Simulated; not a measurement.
# KMnSb: exchange against strain, a fit and a prediction

One exchange coupling of KMnSb was computed for several values of isotropic strain. Fit a simple law to all rows but one, and predict the row left out.

Method: PBEsol; plane-wave spin-polarised DFT, collinear, default PAW files, exchange couplings from one run's states.

## Step 1: The structure

Symmetry: P4/nmm, No. 129, tetragonal system. Conventional cell: a = 4.629 Å, b = 4.629 Å, c = 8.121 Å, α = 90.00°, β = 90.00°, γ = 90.00°. Nearest to K lie 5 Sb at 3.49 to 3.74 Å and 4 Mn at 3.63 Å. Nearest to Mn lie 4 Sb at 2.81 Å and 4 Mn at 3.27 Å and 4 K at 3.63 Å. Sb has 4 Mn at 2.81 Å and 5 K at 3.49 to 3.74 Å nearest. Farther neighbours are not listed.

As a file:

```cif
data_structure
_symmetry_space_group_name_H-M 'P4/nmm:1'
_symmetry_Int_Tables_number 129
_cell_length_a 4.6290
_cell_length_b 4.6290
_cell_length_c 8.1210
_cell_angle_alpha 90.000
_cell_angle_beta 90.000
_cell_angle_gamma 90.000
_cell_volume 174.01
loop_
_atom_site_label
_atom_site_type_symbol
_atom_site_symmetry_multiplicity
_atom_site_Wyckoff_symbol
_atom_site_fract_x
_atom_site_fract_y
_atom_site_fract_z
_atom_site_occupancy
K1 K 2 c 0.00000 0.50000 0.65600 1
Mn1 Mn 2 a 0.00000 0.00000 0.00000 1
Sb1 Sb 2 c 0.00000 0.50000 0.19600 1
```

## Step 2: The reference run

File input.yaml:

```yaml
crystal:
  lattice:
    - [4.629, 0.0, 0.0]
    - [0.0, 4.629, 0.0]
    - [0.0, 0.0, 8.121]
  atoms:
    - { symbol: K, position: [0.0, 0.5, 0.656] }
    - { symbol: K, position: [0.5, 0.0, 0.344] }
    - { symbol: Mn, position: [0.0, 0.0, 0.0], spin: 3.9 }
    - { symbol: Mn, position: [0.5, 0.5, 0.0], spin: -3.9 }
    - { symbol: Sb, position: [0.0, 0.5, 0.196] }
    - { symbol: Sb, position: [0.5, 0.0, 0.804] }
magnetization:
  spin_polarized: true
kpoints:
  mp_grid: { grid: [8, 8, 6] }
  band_path:
    path:
      - [0.0, 0.0, 0.0]
      - [0.0, 0.5, 0.0]
      - [0.5, 0.5, 0.0]
      - [0.0, 0.0, 0.0]
      - [0.0, 0.0, 0.5]
      - [0.0, 0.5, 0.5]
      - [0.5, 0.5, 0.5]
    npoints: 11
hamiltonian:
  xc: pbesol
scf:
  occupations: { method: fermi_dirac, width: 0.15 }
  lower_state_search: "off"
output:
  write_bands: true
  eigenstates:
    nscf_kmesh: { grid: [8, 8, 6] }
    top_band: c78
    exchange_couplings: { magnetic: [{ species: Mn }] }
checkpoint:
  read: ground.run
```

On the command line:

```bash
$ dft run input.yaml --threads 4 --pin off --max-ram 8192MiB --backend cpu --events-out ev --progress --plain --runs-dir out
```

Numbers of over 12 decimals in the logs are rounded to 6 here.

The log of the run:

```text
[...]
k-point 0 ↑: bands = [... 35 lower, 5.8806, 7.0126, 7.3004, 7.3004, 8.0799, 8.6005, 8.6598, 8.8700, ... 10 higher]
  k-point 1 ↑: bands = [... 35 lower, 5.8772, 6.8517, 7.3003, 7.3003, 8.1443, 8.4716, 8.6600, 9.2818, ... 10 higher]
  k-point 2 ↑: bands = [... 35 lower, 5.8705, 6.6010, 7.3001, 7.3001, 8.2251, 8.4542, 8.6602, 9.6466, ... 10 higher]
  k-point 59 ↓: bands = [... 35 lower, 5.5739, 5.5739, 5.7285, 5.9114, 8.1582, 8.1582, 8.6186, 8.6552, ... 10 higher]
[key lines of the parts left out:]
SCF converged after 3 iterations
Magnetization: -0.0000 μB (39.0000 up, 39.0000 down)
Free energy (F): -23586.679811 eV
Fermi energy:    7.607346 eV
```

It took 5.9 min on 4 threads of Intel Xeon Platinum 8488C (Sapphire Rapids), shared host; peak memory 3.2 GiB.

The state is antiferromagnetic, the couplings are taken by the formula for constrained moments, and E = −Σ J_ij e_i·e_j over ordered pairs of unit vectors. The series follows the Mn–Mn pairs at 3.27 Å that are the strongest in this run. The other runs scale the cell and the atoms with it by 1 + ε, without relaxing, and converge the same order anew.

## Step 3: The series

| strain ε (%) | J (meV) | mean-field temperature (K) | largest moment (μB) | cheapest rotation on the mesh | gap |
| --- | --- | --- | --- | --- | --- |
| -4 | -47.73 | 1031 | 3.65 | negative | open |
| -2 | ? | ? | ? | ? | ? |
| 0 | -39.24 | 872 | 3.95 | negative | open |
| +2 | -34.46 | 781 | 4.06 | negative | open |

The cheapest rotation is the lowest energy of a small turn of the moments; a negative one marks a state that is not the lowest by its couplings. Wanted: J at strain ε = -2 %.

## Step 4: The fit

J is a net of several terms, and no law is assured; as a first guess try a power of the distance, |J| ∝ d^(−n), a straight line of ln|J| against ln(1 + ε): ln|J| = a + b ln(1 + ε), with n = −b.

| x = ln(1 + ε) | y = ln\|J\| | x − x̄ | y − ȳ | fit |
| --- | --- | --- | --- | --- |
| -0.04082 | 3.866 | -0.0338 | 0.174 | 3.870 |
| 0 | 3.670 | 0.00701 | -0.0220 | 3.655 |
| 0.01980 | 3.540 | 0.0268 | -0.152 | 3.550 |

With x̄ = -0.007006 and ȳ = 3.692, least squares gives b = Σ(x − x̄)(y − ȳ)/Σ(x − x̄)² = -5.287 and a = ȳ − b x̄ = 3.655. At x = -0.02020 the line gives y = 3.761, so J = -43.0 meV.

## Step 5: What came out

| Property | Result |
| --- | --- |
| J predicted by the fit | -43.0 meV |
| J of the withheld run | -43.9 meV |
| mean-field temperature of the withheld run | 960 K |
| largest moment of the withheld run | 3.81 μB |
| its cheapest rotation and gap | negative, open |

What this shows: The fit predicts -43.0 meV, and the withheld run gave -43.9 meV: a miss of 2.0 %. The line holds the rows used within 2 % of J. The mean exponent is n = 5.3; between neighbouring rows it runs from 4.8 to 6.6. In 4 of the 4 runs the program gave no Tyablikov temperature (state not lowest). In every row the state is not the lowest by its own couplings, so another order may lie lower. Where the cheapest rotation is negative the state is not the lowest by its own couplings, or nearly so, and the mean-field temperature can be that of another order; the fit is made on J alone.

What this leaves open: Computed site moments are counted inside spheres whose size follows the cell. Atoms were strained with the cell and not relaxed. Temperatures are mean-field values for classical spins, which lie above the model's own transition. Against total energies, these couplings put the other orders at 71 meV («antiferro q=(1/2,1/2,0) +−+−», self-consistent 95), 112 meV («antiferro q=(0,1/2,0) +−+−», self-consistent 123) and 302 meV («ferro ++», self-consistent 270) a magnetic atom above «antiferro +−» (free energies at a smearing of 0.15 eV; pairs out to 10.9 Å, the last 1 Å of which moves the sums by up to 1.4 meV; q in fractions of the reciprocal vectors of the smallest cell). The cell is a database entry; whether it is the phase that this substance takes at low temperature was not checked, so the results belong to this structure alone. Left out of this account: 5 Monte Carlo runs that failed a check (kept pairs that miss the full mean field or do not join the spins in all directions, a cold end out of equilibrium, or a doubtful anisotropy). The program's own search for lower states was off in the run that this rests on.

[Logs and program files are shortened in this print: banners, set-up blocks, solver, clock and traceback lines can be left out without a mark of their own.]

[Logs are printed without paths, hosts, clocks, repeated set-up lines and the standing remarks that a program may print on its own settings, such as how far it seeks lower states.]

[Hosts, paths, dates, database ids (printed as entryN), source tags and the programs' standing remarks are cut or masked in the printed files.]

[Where a cell is said to come from a database of computed structures, the database is the Materials Project.]
